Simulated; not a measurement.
# Angle-resolved view of the (110) face of fcc Pd (12-atom slab), part 2 of 2

Wanted: the bands by layer, the work function or ionisation potential, and valence spectra of the (110) face of fcc Pd (12-atom slab). Spin–orbit coupling is left out of the bands unless a step names it.

DFT, PBEsol, plane-wave PAW, default files, scalar-relativistic.

So far, work function, upper face (eV): step 3 (relaxation) 4.95.

**4. Bands by layer (continued)**

The planar mean, electrostatic potential oscillates, so the rows of the table below give means over windows of 1 Å about each position, cut where the curve ends. Its maxima inside the range that stand out by 2 % of the span (Å: eV): 7.2: -9.01, 8.6: -6.31, 10.0: -7.25, 11.3: -7.26, 12.8: -6.93, 14.1: -6.88, 15.4: -6.93, 16.9: -7.26, 18.2: -7.25, 19.5: -6.31, 21.0: -9.01. Its minima: 6.7: -10.3, 7.9: -10.5, 9.2: -10.3, 10.7: -10.5, 12.0: -10.5, 13.3: -10.4, 14.8: -10.4, 16.1: -10.5, 17.4: -10.5, 18.9: -10.3, 20.2: -10.5, 21.4: -10.3.

From the Fermi level. Planar mean, electrostatic potential against z; means over each step:

```csv
z (Å),"planar mean, electrostatic potential (eV)"
0,4.95
1,4.95
2,4.95
3,4.95
4,4.92
5,4.45
6,-2.15
7,-9.46
8,-9.13
9,-8.42
10,-8.23
11,-8.73
12,-9.12
13,-8.45
14,-7.97
15,-8.79
16,-9.01
17,-8.43
18,-8.39
19,-8.80
20,-8.67
21,-9.47
22,-3.92
23,4.20
24,4.90
25,4.95
26,4.95
27,4.95
```

Shapes are the site's partial DOS without matrix elements, which overweights lines from ligand s bands. The intensity, Pd L-beta2 by emission energy less the core level's binding energy, zero at the Fermi level; read off at these points:

```csv
emission energy less the core level's binding energy (eV),"intensity, Pd L-beta2 (% of the unpolarised maximum)"
-8.750,7.68
-8.500,8.44
-8.250,9.33
-8.000,10.4
-7.750,11.6
-7.500,13.0
-7.250,14.8
-7.000,16.9
-6.750,19.5
-6.500,22.7
-6.250,26.7
-6.000,31.5
-5.750,37.4
-5.500,44.2
-5.250,51.6
-5.000,59.3
-4.750,66.6
-4.500,73.2
-4.250,78.7
-4.000,83.5
-3.750,87.7
-3.500,91.4
-3.250,94.6
-3.000,97.3
-2.750,99.1
-2.500,99.9
-2.375,100.0
-2.250,99.8
-2.000,98.8
-1.750,97.3
-1.500,95.2
-1.250,92.4
-1.000,88.9
-0.750,84.2
-0.500,78.2
-0.250,70.7
0.000,62.0
0.250,52.9
0.500,44.3
0.750,36.8
1.000,30.7
1.250,25.8
```

Sums over each group's atoms; left-over states aren't shared out by site. Site centres, by row:

```csv
group,element,shell,occupied states,centre of occupied part (eV),centre up to the window's top (eV)
layer 1,Pd,5s,0.01005,-3.65,-3.499
layer 1,Pd,4d,9.347,-2.01,-1.898
layer 2,Pd,5s,0.0136,-3.932,-3.799
layer 2,Pd,4d,9.324,-2.503,-2.368
layer 3,Pd,5s,0.01446,-4.252,-4.11
layer 3,Pd,4d,9.304,-2.653,-2.505
middle,Pd,5s,0.02824,-4.273,-4.13
middle,Pd,4d,18.63,-2.585,-2.445
other layers,Pd,5s,0.09547,-4.164,-4.021
other layers,Pd,4d,65.22,-2.515,-2.378
```

Window up to 0.8 eV. Shell moments, by row:

```csv
element,shell,occupied states an atom,centre of occupied part (eV),rms width of occupied part (eV),centre up to the window's top (eV),rms width up to the window's top (eV)
Pd,5p*,0.6561,-3.358,2,-2.71,2.325
Pd,4d,9.318,-2.495,1.506,-2.359,1.581
```

Recipe: projected DOS times atomic cross section and asymmetry factor (linear light, 30° from the polarisation), occupied states only, Fermi edge at 20 K, a Lorentzian width of 0.1 eV growing by 0.03 eV per eV of binding energy, and a resolution of 0.45 eV. Each atom is damped by exp[−depth/(λ cos θ)], θ = 75° from the normal, λ from the universal curve. Curves are cut 10 eV under the photon energy, above any shell that the free atom's threshold puts out of reach, or at the lower edge of the window: 9 eV at 21.2 eV, 9 eV at 40.8 eV, 9 eV at 150 eV, 9 eV at 1486.7 eV and 9 eV at 5950 eV. A star in tables and legends marks shells that hold the states left over by the projection (6.4 % of the filled ones), a stand-in for orbitals that the files don't project on. Matrix elements of the solid and inelastic losses aren't modelled, nor non-dipole terms, which matter above 3 keV.

How the area divides among the shells (%):

```csv
shell,21.2 eV,40.8 eV,150 eV,1486.7 eV,5950 eV
Pd 4d,99.7,100.0,99.5,99.7,98.7
```

Cross sections used, in Mb an electron:

```csv
shell,21.2 eV,40.8 eV,150 eV,1486.7 eV,5950 eV
Pd 4d,2.7,3.1,0.037,0.0016,1.9e-5
```

Regions along c: top from 19.6 to 25.5 Å, middle from 12.1 to 16.0 Å.

States with weight above 0.08 nearest the zero at X of the zone, within the window kept, -5.8 to 1.1 eV (levels that the program groups as degenerate share a row):

```csv
E (eV),"weight, total","weight, top","weight, middle"
-0.60,2.00,0.41,0.47
-0.60,2.00,0.12,0.72
-0.42,2.00,0.17,0.54
-0.25,2.00,0.25,0.32
-0.17,2.00,0.41,0.59
-0.14,2.00,0.66,0.36
-0.08,2.00,0.23,0.79
-0.04,2.00,0.37,0.28
0.04,2.00,0.64,0.06
0.38,2.00,0.37,0.51
```

States with weight above 0.08 nearest the zero at Y of the zone, within the window kept, -5.8 to 1.1 eV (levels that the program groups as degenerate share a row):

```csv
E (eV),"weight, total","weight, top","weight, middle"
-0.83,2.00,0.29,0.43
-0.48,2.00,0.40,0.46
-0.46,2.00,0.44,0.33
-0.46,2.00,0.46,0.23
-0.18,2.00,0.24,0.60
-0.15,2.00,0.55,0.51
-0.04,2.00,0.30,0.36
0.09,2.00,0.37,0.34
0.18,2.00,0.25,0.51
0.26,2.00,0.23,0.52
```

States with weight above 0.08 nearest the zero at S of the zone, within the window kept, -5.8 to 1.1 eV (levels that the program groups as degenerate share a row):

```csv
E (eV),"weight, total","weight, top","weight, middle"
-1.32,2.00,0.25,0.61
-1.19,2.00,0.52,0.06
-1.14,2.00,0.46,0.30
-0.36,2.00,0.32,0.53
-0.14,2.00,0.10,0.48
-0.10,2.00,0.20,1.13
-0.04,2.00,0.12,0.26
-0.01,2.00,0.68,0.03
0.05,2.00,0.74,0.17
0.24,2.00,0.25,0.56
```

The largest force component on a free atom is 0.036 eV/Å, a little over the usual target of 0.03 eV/Å. At the Fermi level the DOS is 29.26 states/eV a cell, and on the broadened curves Pd 4d holds 94 % of the total there.

**5. What came out**

```json
{
 "work function": "4.95 eV",
 "Pd 4d centre of the filled part above −10 eV, from the plotted curve, middle": "-2.60 eV",
 "Pd 4d centre of the filled part above −10 eV, from the plotted curve, layer 1": "-2.02 eV",
 "Pd 4d centre of the filled part above −10 eV, from the plotted curve, layer 3": "-2.67 eV"
}
```

The Fermi level of the (110) face of fcc Pd (12-atom slab) lies 4.95 eV below the vacuum. Only the strongest levels a point were stored, too few to count surface states. At 21.2 eV the valence spectrum has its highest listed peaks within 8.55 eV at 0.4 eV (Pd 4d), 1.4 eV (Pd 4d) and 2.5 eV (Pd 4d). At 1486.7 eV the valence spectrum has its highest listed peaks within 8.55 eV at 0.3 eV (Pd 4d), 1.4 eV (Pd 4d), 2.5 eV (Pd 4d) and 4.4 eV (Pd 4d). The shell named is the one with most of the intensity, cross sections included, not always the one with most states there. Spin–orbit coupling is left out, which matters for the heavy atoms here.

What the underlying runs cost (PBEsol, Pd, cutoff 420 eV), all on 4 threads of Arm Neoverse V1, shared host:

| run | atoms | k-mesh | wall time |
| --- | --- | --- | --- |
| SCF | 1 | 10×10×10 | 0.48 s |
| relaxation of atoms | 12 | 8×12×1 | 94 s |
| SCF, states at listed k-points, fields at the nuclei and DOS | 12 | 10×14×1 | 72 s |

[Logs are printed without paths, hosts, clocks, repeated set-up lines and the standing remarks that a program may print on its own settings, such as how far it seeks lower states.]

[Hosts, paths, dates, database ids (printed as entryN), source tags and the programs' standing remarks are cut or masked in the printed files.]

[Maps of the electrostatic potential energy from the program leave out the sawtooth potential of an applied field or a dipole correction, so their vacuum need not be flat; work functions include it.]
